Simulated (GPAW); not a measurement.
An input for GPAW 26.7.0 (NbInO4 (P2/c)):

```python
import json
import numpy as np
from gpaw.mpi import world
from gpaw.response.g0w0 import G0W0

gw = G0W0('full.gpw',
    filename='gw',
    kpts=[0, 3, 6, 9],
    bands=(48, 52),
    ecut=50,
    nbands=115,
    integrate_gamma='WS',
    ppa=True)
gw.calculate()
res = {mode: {k: v for k, v in r.items() if k != 'sigma_eskwn'}
       for mode, r in gw.all_results.items()}

if world.rank == 0:
    with open('result.json', 'w') as f:
        json.dump(res, f, default=lambda x: x.tolist())
```

```sh
mpirun -n 8 gpaw python run.py
```

The stored states that it reads are on a 4×2×4 mesh. It takes space group P2/c (No. 13, monoclinic). The conventional cell has a = 4.835 Å, b = 5.771 Å, c = 5.144 Å, α = 90.00°, β = 91.13°, γ = 90.00°. Nearest to Nb lie 6 O at 1.88 to 2.15 Å. Nearest to In lie 6 O at 2.10 to 2.23 Å. Nearest to O lie 1 Nb at 1.88 Å and 2 In at 2.15 to 2.23 Å. O has 2 Nb at 1.98 to 2.15 Å and 1 In at 2.10 Å nearest. Farther neighbours and most contacts between anions are not listed.

Question: Estimate wall time and host memory on 8 MPI ranks of Intel Xeon Platinum 8488C (Sapphire Rapids), shared host.

It took 2.9 min; on shared hardware allow 86 s to 5.8 min. Peak host memory was 4.2 GiB.

The screening grows as filled bands × empty bands × pairs of k points, times the square of the screening basis for the matrix.

[Paths, hosts, dates, memory and timing lines, banners, echoed tables and standing remarks are left out of the program output.]

[Logs are printed without paths, hosts, clocks, repeated set-up lines and the standing remarks that a program may print on its own settings, such as how far it seeks lower states.]

[Runs of the session that timed out or met a known fault of the program may be left out.]

[Hosts, paths, dates, database ids (printed as entryN), source tags and the programs' standing remarks are cut or masked in the printed files.]
